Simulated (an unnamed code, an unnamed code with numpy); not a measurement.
# ZnCdTe2: band edges against volume, part 4 of 4

How does the volume move the gap of ZnCdTe2? The cell was relaxed beforehand at this level; its volume lies 6.0 % under that of the starting entry.

unnamed code; DFT PBEsol, scalar-relativistic, plane waves, PAW.

So far, gap on the ground-state mesh (eV): step 2 (tighter thresholds) 0.713; step 8 (curvature at the band edges, V/V0 1.03) 0.627; step 11 (curvature at the band edges, V/V0 0.97) 0.802; step 14 (effective masses, V/V0 0.94) 0.895; step 17 (curvature at the band edges, V/V0 0.9) 1.02.

## Step 18: Another volume, V/V0 0.85

The next volume of the series.

The cell differs from the one that the last finished run ended in (a 7.486 → 7.314 Å, b 7.486 → 7.314 Å, c 7.486 → 7.314 Å, α 33.1 → 33.3°, β 33.1 → 33.3°, γ 33.1 → 33.3°).

input.yaml

```yaml
crystal:
  lattice:
    - [2.0982135666, 1.2114041675, 6.9015298383]
    - [-2.0982135666, 1.2114041675, 6.9015298383]
    - [0.0, -2.422808335, 6.9015298384]
  atoms:
    - { symbol: Zn, position: [0.4993356644, 0.4993356644, 0.4993356644] }
    - { symbol: Cd, position: [0.0016247096, 0.0016247096, 0.0016247096] }
    - { symbol: Te, position: [0.1295802743, 0.1295802743, 0.1295802743] }
    - { symbol: Te, position: [0.6194593517, 0.6194593517, 0.6194593517] }
kpoints:
  mp_grid: { grid: [9, 9, 9] }
hamiltonian:
  xc: pbesol
scf:
  occupations: { method: gaussian, width: 0.02 }
output:
  forces: true
  stress: true
  eigenvalues: true
relax:
  adjacent_minimum: "off"
  f_tol: 0.001
  max_steps: 60
  cell: { stress_tol: 0.02, fix: [volume] }
```

Launch:

```console
dft run input.yaml --threads 4 --pin off --max-ram 8192MiB --backend cpu --events-out ev --progress --plain --runs-dir out
```

Numbers of over 12 decimals in the logs are rounded to 6 here.

The log of the run:

```text
[...]
Crystal: 4 atoms, lattice volume = 105.253 Å³
Basis set: ecut = 420 eV, 2021 PW (Γ), FFT grids on a1−a3, a2−a3, a3, exchange–correlation on 60×60×100 points (8 copies of the dense FFT grid, shifted against one another)
Bands: 39, of which v1, the nominal top of the filled ones, is band 32 counted from 1 (31 counted from 0)
Symmetry: 6 space group operations
[...]
--- Relaxed structure (6 steps of the walk, 6 accepted, 1 SCFs on fresh bases) ---
[...]
cell:  # Å, volume = 105.2532 Å³
    - [2.088597, 1.205852, 6.965232]
    - [-2.088597, 1.205852, 6.965232]
    - [0, -2.411704, 6.965232]
  atoms:
    - { symbol: Zn, position: [0.498413, 0.498413, 0.498413] }
    - { symbol: Cd, position: [0.00354208, 0.00354208, 0.00354208] }
    - { symbol: Te, position: [0.130091, 0.130091, 0.130091] }
    - { symbol: Te, position: [0.617954, 0.617954, 0.617954] }
[key lines of the parts left out:]
SCF converged after 7 iterations
Free energy (F): -25268.965771 eV
Fermi energy:    10.479522 eV
P = ⅓ Tr σ = 10.5916 GPa (105.916 kbar)
```

Elapsed: 48 s, on 4 threads of Arm Neoverse V2, shared host; peak memory 0.62 GiB.

The relaxation ends with a largest force component of 1.6e-4 eV/Å.

## Step 19: Band mesh and path, V/V0 0.85

input.yaml

```yaml
crystal:
  lattice:
    - [2.0885966289, 1.205851826, 6.9652323125]
    - [-2.0885966289, 1.205851826, 6.9652323125]
    - [0.0, -2.4117036517, 6.9652323126]
  atoms:
    - { symbol: Zn, position: [0.4984130209, 0.4984130209, 0.4984130209] }
    - { symbol: Cd, position: [0.0035420816, 0.0035420816, 0.0035420816] }
    - { symbol: Te, position: [0.1300908679, 0.1300908679, 0.1300908679] }
    - { symbol: Te, position: [0.6179540296, 0.6179540296, 0.6179540296] }
kpoints:
  mp_grid: { grid: [9, 9, 9] }
  band_path:
    path:
      - [[0.0, 0.0, 0.0], [-0.5, -0.5, -0.5], [-0.5, -0.18664804, -0.81335196]]
      - [[-0.18664804, 0.18664804, -0.5], [0.0, 0.0, -0.5], [0.0, 0.0, 0.0], [0.0, 0.34332402, -0.34332402]]
      - [[-0.34332402, 0.0, -0.65667598], [-0.5, 0.0, -0.5], [0.0, 0.0, 0.0]]
    npoints: 8
hamiltonian:
  xc: pbesol
scf:
  occupations: { method: gaussian, width: 0.01 }
  n_extra_bands: 10
output:
  eigenvalues: true
  boltztrap: { nscf_kmesh: [12, 12, 12] }
checkpoint:
  read: start.run
  write: ck
  compress: false
  write_wavefunctions: false
  write_every: 100000
```

The log of the run:

```text
[...]
Crystal: 4 atoms, lattice volume = 105.253 Å³
Basis set: ecut = 420 eV, 2033 PW (Γ), FFT grids on a1−a3, a2−a3, a3
Bands: 42, of which v1, the nominal top of the filled ones, is band 32 counted from 1 (31 counted from 0)
Symmetry: 6 space group operations
[...]
k-points: 85 of 729 (time reversal used)
[...]
--- Band table (eV; the first three rows and the last of 85) ---
  k-point 0: bands = [... 28 lower, 8.5353, 9.5552, 9.8819, 9.8819, 11.0769, 11.9052, 13.9534, 13.9756, ... 6 higher]
  k-point 1: bands = [... 28 lower, 8.3638, 8.8648, 9.4420, 9.6094, 11.8642, 12.5051, 13.6859, 14.2870, ... 6 higher]
  k-point 2: bands = [... 28 lower, 7.3992, 7.9858, 8.8902, 9.0454, 12.3805, 13.0139, 13.4534, 14.8200, ... 6 higher]
  k-point 84: bands = [... 28 lower, 7.9579, 8.4816, 8.9200, 9.4121, 12.2234, 13.2900, 13.7646, 14.6217, ... 6 higher]
[key lines of the parts left out:]
SCF converged after 3 iterations
Free energy (F): -25268.965799 eV
Fermi energy:    10.479442 eV
```

Wall time 24 s (4 threads); peak memory 0.69 GiB; 94 s of CPU time.

## Step 20: Effective masses, V/V0 0.85

input.yaml, the sections that differ from step 19:

```yaml
kpoints:
  mp_grid: { grid: [9, 9, 9] }
output:
  eigenvalues: true
  eigenstates:
    kpoints:
      - [0.0, 0.0, 0.0]
      - [0.002659284, -0.002659284, 0.0]
      - [0.001535338, 0.001535338, -0.003070676]
      - [0.008868409, 0.008868409, 0.008868409]
      - [0.002966046, -0.00079475, -0.002171296]
      - [0.00079475, -0.002966046, 0.002171296]
      - [0.00815131, 0.004390515, 0.006270912]
      - [-0.004390515, -0.00815131, -0.006270912]
      [... 151 more points cut here ...]
# crystal, hamiltonian, scf, checkpoint: as in step 19
```

The log of the run:

```text
[...]
Crystal: 4 atoms, lattice volume = 105.253 Å³
Basis set: ecut = 420 eV, 2033 PW (Γ), FFT grids on a1−a3, a2−a3, a3
Bands: 42, of which v1, the nominal top of the filled ones, is band 32 counted from 1 (31 counted from 0)
Symmetry: 6 space group operations
[...]
k-points: 85 of 729 (time reversal used)
[...]
--- Band table (eV; the first three rows and the last of 85) ---
  k-point 0: bands = [... 28 lower, 8.5353, 9.5552, 9.8819, 9.8819, 11.0769, 11.9052, 13.9534, 13.9756, ... 6 higher]
  k-point 1: bands = [... 28 lower, 8.3638, 8.8648, 9.4420, 9.6094, 11.8642, 12.5051, 13.6859, 14.2870, ... 6 higher]
  k-point 2: bands = [... 28 lower, 7.3992, 7.9858, 8.8902, 9.0454, 12.3805, 13.0139, 13.4534, 14.8200, ... 6 higher]
  k-point 84: bands = [... 28 lower, 7.9579, 8.4816, 8.9200, 9.4121, 12.2234, 13.2900, 13.7646, 14.6217, ... 6 higher]
[key lines of the parts left out:]
SCF converged after 3 iterations
Free energy (F): -25268.965799 eV
Fermi energy:    10.479442 eV
```

Elapsed: 20 s, on 4 threads; peak memory 0.65 GiB.

At V/V0 = 0.85 the gap is 1.20 eV, from Γ to Γ, against 1.02 eV (Γ to Γ) at 0.9.

## Step 21: The series

This step: DFT PBEsol, scalar-relativistic, plane waves, PAW (unnamed code with numpy post-processing).

Series, by row:

```tsv
V/V0	pressure (GPa)	gap (eV)	VBM	CBM	electron conductivity mass (m_e)	hole conductivity mass (m_e)
1.06	-2.27	0.5458	Γ	Γ	0.0543	0.651
1.03	-1.23	0.6274	Γ	Γ	0.0611	0.623
0.97	1.46	0.8021	Γ	Γ	0.0753	0.565
0.94	3.19	0.895	Γ	Γ	0.0828	0.537
0.9	6.01	1.024	Γ	Γ	0.0933	0.501
0.85	10.59	1.195	Γ	Γ	0.107	0.459
```

Table of gap by pressure:

```tsv
pressure (GPa)	gap (eV)
-2.27	0.546
-1.23	0.627
1.46	0.802
3.19	0.895
6.01	1.02
10.59	1.20
```

## Step 22: Outcome

* V/V0, first and last: 1.06 and 0.85
* pressure (GPa), first and last: -2.27 and 10.59
* gap (eV), first and last: 0.5458 and 1.195
* electron conductivity mass (m_e), first and last: 0.0543 and 0.107
* hole conductivity mass (m_e), first and last: 0.651 and 0.459

In words: A parabola through the 4 points from -2.3 to 3.2 GPa with the conduction minimum at Γ gives a gap of 0.71 eV and a slope of 66 meV/GPa at zero pressure. The gap opens with pressure over the whole range. A real crystal may change phase within this range. Semilocal functionals usually give gaps that are too small, and light masses that are too light along with them. Spin–orbit coupling is left out, which can shift and split bands of the heavier elements.

[Launcher and loader lines and one remark on files are left out of these logs.]

[Logs are printed without paths, hosts, clocks, repeated set-up lines and the standing remarks that a program may print on its own settings, such as how far it seeks lower states.]

[Hosts, paths, dates, database ids (printed as entryN), source tags and the programs' standing remarks are cut or masked in the printed files.]
